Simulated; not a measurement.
# Bands by layer and vacuum level of trilayer T-TaS2

Aim: the bands that angle-resolved photoemission would see on trilayer T-TaS2, and the vacuum level. The plain 1×1 cell leaves out the charge-density wave that the real sheet forms.

Method: DFT, PBEsol, plane-wave PAW, default files, scalar-relativistic, in the first sound run; inputs show where later runs differ.

### 1. Starting point

It takes space group P-3m1 (No. 164, trigonal). The conventional cell has a = 3.350 Å, b = 3.350 Å, c = 5.860 Å, α = 90.00°, β = 90.00°, γ = 120.00°. Nearest to Ta lie 6 S at 2.43 Å. Nearest to S lie 3 Ta at 2.43 Å. Farther neighbours and most contacts between anions are not listed.

### 2. The crystal that the slab is cut from

The crystal itself, as given and without relaxation, is the reference for what the surface changes.

Input file input.yaml:

```yaml
crystal:
  lattice:
    - [3.35, 0.0, 0.0]
    - [-1.675, 2.9011851027, 0.0]
    - [0.0, 0.0, 5.86]
  atoms:
    - { symbol: Ta, position: [0.0, 0.0, 0.0] }
    - { symbol: S, position: [0.6666666667, 0.3333333333, 0.75] }
    - { symbol: S, position: [0.3333333333, 0.6666666667, 0.25] }
kpoints:
  mp_grid: { grid: [12, 12, 4] }
scf:
  occupations: { method: fermi_dirac, width: 0.02 }
  n_extra_bands: 4
hamiltonian:
  xc: pbesol
  pseudopotentials: { kind: paw }
output:
  forces: true
  stress: true
```

Run with:

```bash
dft run input.yaml --threads 4 --pin off --max-ram 12288MiB --backend cpu --events-out ev --progress --plain --runs-dir out
```

Numbers of over 12 decimals in the logs are rounded to 6 here.

Output:

```text
scf.n_extra_bands = 4 over 13 filled bands (N_el = 25.0): the run solves 17 bands
Engine: dft, aarch64-unknown-linux-gnu
Pseudopotentials: kind: paw
Pseudopotential: Ta, paw, valence charge 13, recommended cutoff 420 eV (normal), Ta.paw
Pseudopotential: S, paw, valence charge 6, recommended cutoff 420 eV (normal), S.paw
Functional definition: PBEsol
  exchange = pbesol_x
  correlation = pbesol_c
Crystal: 3 atoms, lattice volume = 56.953 Å³
Basis set: ecut = 420 eV, 1135 PW (Γ), exchange–correlation on 48×48×80 points (8 copies of the dense FFT grid, shifted against one another)
Bands: 17, of which v1, the nominal top of the filled ones, is band 13 counted from 1 (12 counted from 0)
Symmetry: 12 space group operations
Space group: P-3m1 (ITA 164), of the structure as read, at distance tolerance 3.8e-5 Å
k-points: 69 of 576
Non-local potential: Ta, projectors of the file, l = 0: 3, l = 1: 2, l = 2: 2, l = 3: 1
Non-local potential: S, projectors of the file, l = 0: 2, l = 1: 2, l = 2: 2
PAW form: soft (Blöchl's): semilocal exchange-correlation on the pseudo side does not see the compensation charge
PAW frozen core: Ta, regenerated for the run's functional, and the local potential with it (the file was generated under x = pbe(κ = 0.804, μ = 0.219515), c = pbe(β = 0.066725))
PAW frozen core: S, regenerated for the run's functional, and the local potential with it (the file was generated under x = pbe(κ = 0.804, μ = 0.219515), c = pbe(β = 0.066725))
PAW one-centre angular grid: Ta, 590 points (default); XC on 64 Gauss nodes
PAW one-centre angular grid: S, 110 points (default); XC on 64 Gauss nodes
Initial density: superposition of atomic densities (neutral atoms: chi_scale 0, normalization atom), corrected by the library's trained network
Initial wavefunctions: pseudopotential atomic-orbital guess
Functional: x = pbesol(κ = 0.804, μ = 0.123457), c = pbesol(β = 0.046)
SCF iter   1: F=—  HF=-11579.517864 eV  |F-HF|=—  |Δ(HF+E_count)|=         —  Δρ=6.68e-3  dr2=4.34e-2  ethr=1.77e-3  ⟨swp⟩=6.1  Hψ=6923  notcnv=0
preconditioner: auto → LDOS  [metal: Δε(μ)=0.027 eV  Ē_g=8.915 eV  σ=0.020 eV  W_gap=0.32  n_scr=10 (ndim 8)  ℏωp=20.3 eV  f_vac=0.012  D(μ)=1.86/eV (n_scr^D=22)  β→1.0]
SCF iter   2: F=—  HF=-11579.509876 eV  |F-HF|=—  |Δ(HF+E_count)|=   7.99e-3  Δρ=3.16e-3  dr2=5.06e-3  ethr=1.74e-4  ⟨swp⟩=2.0  Hψ=2466  notcnv=0  defer=10
preconditioner: auto → Kerker (q_TF=auto, 2.378 Å⁻¹)  [metal: Δε(μ)=0.012 eV  Ē_g=8.982 eV  σ=0.020 eV  W_gap=0.15  n_scr=10 (ndim 8)  ℏωp=20.3 eV  f_vac=0.009  D(μ)=2.08/eV (n_scr^D=22)  β→0.5]
SCF iter   3: F=—  HF=-11579.508378 eV  |F-HF|=—  |Δ(HF+E_count)|=   1.50e-3  Δρ=1.00e-3  dr2=5.83e-4  ethr=2.02e-5  ⟨swp⟩=2.0  Hψ=2031  notcnv=0  defer=10
SCF iter   4: F=—  HF=-11579.508311 eV  |F-HF|=—  |Δ(HF+E_count)|=   6.69e-5  Δρ=1.30e-4  dr2=1.19e-5  ethr=2.33e-6  ⟨swp⟩=2.0  Hψ=1609  notcnv=0  defer=10
SCF iter   5: F=—  HF=-11579.508346 eV  |F-HF|=—  |Δ(HF+E_count)|=   3.47e-5  Δρ=2.70e-5  dr2=1.39e-6  ethr=4.75e-8  ⟨swp⟩=2.4  Hψ=1707  notcnv=0  defer=10
SCF iter   6: F=—  HF=-11579.508345 eV  |F-HF|=—  |Δ(HF+E_count)|=   1.32e-7  Δρ=1.15e-5  dr2=1.78e-7  ethr=5.56e-9  ⟨swp⟩=2.1  Hψ=1524  notcnv=0  defer=10
SCF iter   7: F=-11579.508345 eV  HF=-11579.508345 eV  |F-HF|=6.12e-9  |Δ(HF+E_count)|=   2.48e-8  Δρ=2.49e-6  dr2=5.13e-9  ethr=4.00e-10  ⟨swp⟩=4.7  Hψ=3876  notcnv=0
SCF 1 converged in 7 iterations: F = -11579.508345 eV  dr2 = 5.13e-9
  greatest PAW one-centre occupation: 1.000 electrons in one spin orbital (limit 2), on the Ta atom at site 0 (counted from 0), in its partial waves of l = 0
SCF converged after 7 iterations
Free energy (F): -11579.508345 eV
Harris-Foulkes:  -11579.508345 eV  (|F-HF|=6.12e-9)
Internal energy: -11579.505698 eV  (E = F + TS)
E sigma→0 (E₀):  -11579.507022 eV
Entropy (-TS):   -0.002647 eV (-0.882 meV/atom)
Fermi energy:    10.578104 eV
--- Per-component energies (eV) ---
  E_band       = -187.872938
  E_kinetic    = 582.855937
  E_local      = -1419.152092  (includes V_loc(G=0)·N_el)
  E_nonlocal   = 74.680918
  E_hartree    = 539.915225
  E_xc         = -410.726473
  E_vxc        = -380.477188  (∫ρ·V_xc dr)
  E_paw        = -9441.206982  (= ΣΔE_a)
  E_vpaw       = -125.609491  (= ΣTr[D̂ρ^β])
  E_aug_tail   = 0.000129  (compensation charges beyond the density's cutoff)
  E_ewald      = -1506.209906
  E_core_change = 0.337545  (= ΣΔE_core)
  E_smearing   = -0.002647  (= −TS)
  E_closure    = 0.000000  (closes the sum)
  Σ components = -11579.508345   (vs F -11579.508345, Δ=0.00e0)
--- Forces (eV/Å), atoms counted from 1 ---
  atom   1  Ta    -0.00000000    -0.00000000     0.00000000
  atom   2  S     -0.00000000     0.00000000    -0.99157970
  atom   3  S      0.00000000    -0.00000000     0.99157970
  max |Σ_I F_I| component: 1.11e-16 eV/Å
--- Stress (GPa, compression-positive) ---
        2.603121      -0.000000       0.000000
       -0.000000       2.603121       0.000000
        0.000000       0.000000       8.219408
  P = ⅓ Tr σ = 4.4752 GPa (44.752 kbar)
```

Run time: 1.1 s. Hardware: 4 threads of Arm Neoverse V1, shared host; peak memory 0.37 GiB.

This run has no spin polarisation although its electron count is odd.

This step gave:

| Item | Value |
| --- | --- |
| free energy | -11579.5083 eV |
| energy at zero smearing | -11579.5070 eV |
| smearing term TS | 0.002647 eV |
| Fermi energy | 10.58 eV |
| symmetry operations | 12 |
| pressure | 4.475 GPa |

The largest force, 0.99 eV/Å, shows that the atoms would still move at this level, mesh and basis. At 4.5 GPa the cell is away from the equilibrium volume of this level: left free, it would expand.

### 3. Relaxation

System of this step: TaS2. The cell holds 9 atoms: 6 S and 3 Ta. Its edges and angles: a = 3.350 Å, b = 3.350 Å, c = 29.650 Å, α = 90.0°, β = 90.0°, γ = 120.0°. It derives from TaS2. How the cell was made: sheets cut from a layered crystal; 3 sheets. Regions: L1, 1 atom (1 S); L2, 1 atom (1 Ta); L3, 1 atom (1 S); mid, 1 atom (1 Ta); rest, 5 atoms (4 S and 1 Ta). Vacuum lies along c.

Levels and vacuum steps follow bond lengths, so the atoms are relaxed first. A dispersion term is on, which sets the spacing of the sheets.

Input file input.yaml:

```yaml
crystal:
  lattice:
    - [3.35, 0.0, 0.0]
    - [-1.675, 2.901185103, 0.0]
    - [0.0, 0.0, 29.65]
  atoms:
    - { symbol: S, position: [0.333333333, 0.666666667, 0.747048904] }
    - { symbol: Ta, position: [0.0, 0.0, 0.697639123], spin: -0.6 }
    - { symbol: S, position: [0.666666667, 0.333333333, 0.648229342] }
    - { symbol: S, position: [0.333333333, 0.666666667, 0.549409781] }
    - { symbol: Ta, position: [0.0, 0.0, 0.5], spin: 0.6 }
    - { symbol: S, position: [0.666666667, 0.333333333, 0.450590219] }
    - { symbol: S, position: [0.333333333, 0.666666667, 0.351770658] }
    - { symbol: Ta, position: [0.0, 0.0, 0.302360877], spin: -0.6 }
    - { symbol: S, position: [0.666666667, 0.333333333, 0.252951096] }
magnetization:
  spin_polarized: true
kpoints:
  mp_grid: { grid: [6, 6, 1] }
scf:
  occupations: { method: fermi_dirac, width: 0.02 }
  n_extra_bands: 9
hamiltonian:
  xc: pbesol
  pseudopotentials: { kind: paw }
  dispersion: d3bj
output:
  forces: true
  write_potential: true
  volumetric_format: []
relax:
  f_tol: 0.03
  max_steps: 45
```

Output:

```text
Warning: the band count 47 (scf.n_extra_bands) hosts the net moment |M| = 0.6000 μB (N_el = 75) but caps the reachable moment at 2·n_bands − N_el = 19.0000 μB, below the 48 bands that the automatic rule leaves for it — a moment growing past the seed, or the majority channel's smearing tail, pins there with fewer empty majority states than that count leaves; raise or omit scf.n_extra_bands unless the cap is intended
[...]
Crystal: 9 atoms, lattice volume = 288.167 Å³
Basis set: ecut = 420 eV, 5703 PW (Γ), exchange–correlation on 48×48×400 points (8 copies of the dense FFT grid, shifted against one another)
Bands: 47, of which v1, the nominal top of the filled ones, is band 38 counted from 1 (37 counted from 0)
Symmetry: 12 space group operations
[...]
k-points: 7 of 36
[...]
Starting moments: Σ|m| = 1.8 μB on 3 of 9 sites
[...]
SCF iter   1: F=—  HF=-34743.152855 eV  |F-HF|=—  |Δ(HF+E_count)|=         —  Δρ=1.91e-2 (↑1.84e-2 ↓1.91e-2)  dr2=4.72e0  dr2_m=3.16e-2  M=-0.395 μB ∫|m|=1.268 μB  β_m=0.30  ethr=3.10e-3  ⟨swp⟩=8.9  Hψ=3136  notcnv=0
[...]
spin=Collinear: Resta preconditioning applied to the charge; magnetization (m = ρ↑ − ρ↓) channel mixes plain (no charge-response kernel on spin).
SCF iter   2: F=—  HF=-34741.818649 eV  |F-HF|=—  |Δ(HF+E_count)|=    1.33e0  Δρ=1.23e-2 (↑1.20e-2 ↓1.23e-2)  dr2=1.79e0  dr2_m=1.91e-2  M=-0.381 μB ∫|m|=1.162 μB  β_m=0.52  ethr=3.10e-3  ⟨swp⟩=3.4  Hψ=1201  notcnv=0  defer=27
[...]
spin=Collinear: LDOS preconditioning applied to the charge; magnetization (m = ρ↑ − ρ↓) channel mixes plain (no charge-response kernel on spin).
SCF iter   3: F=—  HF=-34741.249079 eV  |F-HF|=—  |Δ(HF+E_count)|=   5.70e-1  Δρ=3.55e-3 (↑3.55e-3 ↓3.04e-3)  dr2=2.46e-1  dr2_m=8.08e-3  M=-0.185 μB ∫|m|=0.815 μB  β_m=0.60  ethr=2.39e-3  ⟨swp⟩=2.9  Hψ=1157  notcnv=0  defer=27
[...]
SCF iter  12: F=-34741.352525 eV  HF=-34741.352525 eV  |F-HF|=7.09e-9  |Δ(HF+E_count)|=   3.26e-8  Δρ=2.19e-6 (↑2.19e-6 ↓1.53e-6)  dr2=3.55e-8  dr2_m=2.99e-9  M=0.390 μB ∫|m|=0.392 μB  ethr=4.45e-10  ⟨swp⟩=8.4  Hψ=5157  notcnv=0
SCF 1 converged in 12 iterations: F = -34741.352525 eV  dr2 = 3.55e-8
[...]
relax step   1: F+E_penalty+E_count = -34741.35252499 eV  Δ(F+E_penalty+E_count) = +0.000e0 eV  max|allowed force component| = 9.294e-1 eV/Å  Δτ_max = 0.0000 Å  (12 SCF iters, dr2 threshold 2.25e-5 eV, accepted)
[...]
Starting moments: Σ|m| = 1.8 μB on 3 of 9 sites; this step starts from the density that it was given
[...]
iter 1 solved again at ethr=4.05e-4 eV; its pass at ethr=3.10e-3 eV (dr2=3.03e-1 eV) is discarded
[...]
SCF iter   9: F=-34741.533209 eV  HF=-34741.533211 eV  |F-HF|=2.03e-6  |Δ(HF+E_count)|=   1.97e-6  Δρ=6.39e-6 (↑5.94e-6 ↓6.39e-6)  dr2=2.35e-6  dr2_m=2.27e-8  M=0.002 μB ∫|m|=0.002 μB  ethr=3.74e-9  ⟨swp⟩=9.2  Hψ=5396  notcnv=0
WARN: the starting moments were not kept: the SCF closed with an absolute magnetisation of 1.7e-3 μB, where they sum to 1.8 μB in size (3 sites). That is at most 0.1 of that sum. Measured as dr2_m measures the in/out step, that magnetisation stands 3.2e-7 eV from none, at or under the dr2_threshold of 5.4e-5 eV: it is no larger than a step whose dr2_m would equal this threshold. The system may hold no moment; this SC [...]
SCF 2 converged in 9 iterations: F = -34741.533209 eV  dr2 = 2.35e-6
[...]
relax step   2: F+E_penalty+E_count = -34741.53320912 eV  Δ(F+E_penalty+E_count) = -1.807e-1 eV  max|allowed force component| = 3.732e-1 eV/Å  Δτ_max = 0.1944 Å  (9 SCF iters, dr2 threshold 5.40e-5 eV, accepted)
[...]
SCF iter   8: F=-34741.596117 eV  HF=-34741.596117 eV  |F-HF|=1.37e-8  |Δ(HF+E_count)|=   6.00e-8  Δρ=1.76e-6 (↑1.50e-6 ↓1.76e-6)  dr2=3.64e-9  dr2_m=6.50e-9  M=0.001 μB ∫|m|=0.001 μB  ethr=8.76e-11  ⟨swp⟩=7.5  Hψ=4650  notcnv=0
the starting moments were not kept: the SCF closed with an absolute magnetisation of 1.0e-3 μB, where they sum to 1.8 μB in size (3 sites). That is at most 0.1 of that sum. Measured as dr2_m measures the in/out step, that magnetisation stands 8.9e-8 eV from none, at or under the dr2_threshold of 8.7e-6 eV: it is no larger than a step whose dr2_m would equal this threshold.
SCF 3 converged in 8 iterations: F = -34741.596117 eV  dr2 = 3.64e-9
relax step   3: F+E_penalty+E_count = -34741.59611709 eV  Δ(F+E_penalty+E_count) = -6.291e-2 eV  max|allowed force component| = 2.853e-2 eV/Å  Δτ_max = 0.1944 Å  (8 SCF iters, dr2 threshold 8.71e-6 eV, accepted)
[...]
relax step   4: F+E_penalty+E_count = -34741.59611712 eV  Δ(F+E_penalty+E_count) = -2.498e-8 eV  max|allowed force component| = 2.853e-2 eV/Å  Δτ_max = 0.0000 Å  (5 SCF iters, accepted)
[...]
relax step   5: F+E_penalty+E_count = -34741.59939971 eV  Δ(F+E_penalty+E_count) = -3.283e-3 eV  max|allowed force component| = 3.558e-2 eV/Å  Δτ_max = 0.0836 Å  (12 SCF iters, accepted)
[...]
relax step   6: F+E_penalty+E_count = -34741.59979745 eV  Δ(F+E_penalty+E_count) = -3.977e-4 eV  max|allowed force component| = 5.598e-2 eV/Å  Δτ_max = 0.0145 Å  (8 SCF iters, dr2 threshold 1.27e-6 eV, accepted)
[...]
relax step   7: F+E_penalty+E_count = -34741.60001843 eV  Δ(F+E_penalty+E_count) = -2.210e-4 eV  max|allowed force component| = 5.600e-3 eV/Å  Δτ_max = 0.0084 Å  (6 SCF iters, dr2 threshold 3.13e-6 eV, accepted)
[...]
SCF iter   3: F=-34741.600019 eV  HF=-34741.600019 eV  |F-HF|=7.28e-11  |Δ(HF+E_count)|=   3.22e-9  Δρ=4.17e-7 (↑4.17e-7 ↓3.68e-7)  dr2=6.59e-9  dr2_m=3.48e-11  M=0.000 μB ∫|m|=0.000 μB  ethr=1.45e-11  ⟨swp⟩=7.1  Hψ=3918  notcnv=0
[...]
SCF 8 converged in 3 iterations: F = -34741.600019 eV  dr2 = 6.59e-9
relax step   8: F+E_penalty+E_count = -34741.60001859 eV  Δ(F+E_penalty+E_count) = -1.644e-7 eV  max|allowed force component| = 5.604e-3 eV/Å  Δτ_max = 0.0000 Å  (3 SCF iters, accepted)
NSCF: frozen V_eff on 7 k-points
the band table was solved once a step of the walk had ended and its energy, with any forces and stress, was formed, with the checks that follow a solve (3417 applications of the Hamiltonian). They found nothing against the state; the energy, forces and stress were not computed again (output.eigenvalues in the input reference)
SCF converged after 3 iterations
Magnetization: 0.0000 μB (37.5000 up, 37.5000 down)
Absolute magnetization: 0.0000 μB (∫|ρ↑−ρ↓|, with the PAW one-centre terms)
[...]
Per-site moments (μB) at R_I (Å): [(-3.44783585916963e-7, 1.014226), (2.960019444853883e-7, 1.013559), (3.708429452850416e-7, 1.013559), (-7.903483100285486e-8, 1.013873), (3.1502978255442045e-6, 1.013873), (-7.903483095369916e-8, 1.013873), (3.708429452786844e-7, 1.013559), (2.960019445391594e-7, 1.013559), (-3.447835858888247e-7, 1.014226)]
Free energy (F): -34741.600019 eV
[...]
Internal energy: -34741.592786 eV  (E = F + TS)
E sigma→0 (E₀):  -34741.596402 eV
Entropy (-TS):   -0.007233 eV (-0.804 meV/atom)
Fermi energy:    4.203619 eV
[...]
--- Forces (eV/Å), atoms counted from 1 ---
  atom   1  S      0.00000000     0.00000000     0.00196892
  atom   2  Ta     0.00000000     0.00000000    -0.00560439
  atom   3  S      0.00000000    -0.00000000     0.00461846
  atom   4  S      0.00000000     0.00000000    -0.00137972
  atom   5  Ta    -0.00000000     0.00000000     0.00000000
  atom   6  S      0.00000000     0.00000000     0.00137972
  atom   7  S     -0.00000000     0.00000000    -0.00461846
  atom   8  Ta     0.00000000    -0.00000000     0.00560439
  atom   9  S      0.00000000    -0.00000000    -0.00196892
  max |Σ_I F_I| component: 2.89e-18 eV/Å
--- Band table (eV; the first three rows and the last of 14) ---
  k-point 0 ↑: bands = [... 34 lower, 3.5576, 3.5576, 4.2730, 4.2730, 4.2872, 4.2872, 4.3382, 4.3382, ... 5 higher]
  k-point 1 ↑: bands = [... 34 lower, 2.6201, 2.8795, 4.0151, 4.1293, 4.2000, 5.2271, 5.3294, 5.3562, ... 5 higher]
  k-point 2 ↑: bands = [... 34 lower, 2.2553, 2.3028, 3.2142, 3.4015, 3.5641, 6.1373, 6.1587, 6.2218, ... 5 higher]
  k-point 6 ↓: bands = [... 34 lower, 0.7620, 1.1349, 5.5328, 5.5401, 5.5401, 5.5619, 5.6256, 5.8599, ... 5 higher]
--- Relaxed structure (8 steps of the walk, 8 accepted, 0 SCFs on fresh bases) ---
  F+E_penalty+E_count = -34741.60001859 eV   max|allowed force component| = 5.604e-3 eV/Å
  atoms:
    - { symbol: S, position: [0.333333, 0.666667, 0.736814] }
    - { symbol: Ta, position: [-7.877115188890733e-18, 0, 0.685615] }
    - { symbol: S, position: [0.666667, 0.333333, 0.634504] }
    - { symbol: S, position: [0.333333, 0.666667, 0.551153] }
    - { symbol: Ta, position: [0, 0, 0.5] }
    - { symbol: S, position: [0.666667, 0.333333, 0.448847] }
    - { symbol: S, position: [0.333333, 0.666667, 0.365496] }
    - { symbol: Ta, position: [7.877115188890734e-18, 0, 0.314385] }
    - { symbol: S, position: [0.666667, 0.333333, 0.263186] }
```

Wall time 35 s (4 threads); peak memory 0.8 GiB.

Step by step:

```
step  energy less that of the first step (eV)  largest force component (eV/Å)
   1                                   0.0000                          0.9294
   2                                  -0.1807                          0.3732
   3                                  -0.2436                          0.0285
   4                                  -0.2436                          0.0285
   5                                  -0.2469                          0.0356
   6                                  -0.2473                          0.0560
   7                                  -0.2475                          0.0056
   8                                  -0.2475                          0.0056
```

Forces are held to the 12 operations that the run works with; a distortion that breaks them can't arise in this run.

The atoms that moved most (Å):

```
atom     dx     dy      dz  length
  S7  0.000  0.000   0.407   0.407
  S3  0.000  0.000  -0.407   0.407
 Ta2  0.000  0.000  -0.357   0.357
 Ta8  0.000  0.000   0.357   0.357
  S9  0.000  0.000   0.303   0.303
  S1  0.000  0.000  -0.303   0.303
  S4  0.000  0.000   0.052   0.052
  S6  0.000  0.000  -0.052   0.052
```

Numbers from this step:

* free energy: -34741.6000 eV
* energy at zero smearing: -34741.5964 eV
* smearing term TS: 0.007233 eV
* Fermi energy: 4.204 eV
* work function, upper face: 5.117 eV
* work function, lower face: 5.117 eV

The relaxation ends 27 meV an atom lower, with a largest force component of 0.0056 eV/Å. The starting moments have collapsed: the run ends non-magnetic.

(Continued in part 2 of 4.)

[Logs are printed without paths, hosts, clocks, repeated set-up lines and the standing remarks that a program may print on its own settings, such as how far it seeks lower states.]

[Hosts, paths, dates, database ids (printed as entryN), source tags and the programs' standing remarks are cut or masked in the printed files.]

[Maps of the electrostatic potential energy from the program leave out the sawtooth potential of an applied field or a dipole correction, so their vacuum need not be flat; work functions include it.]
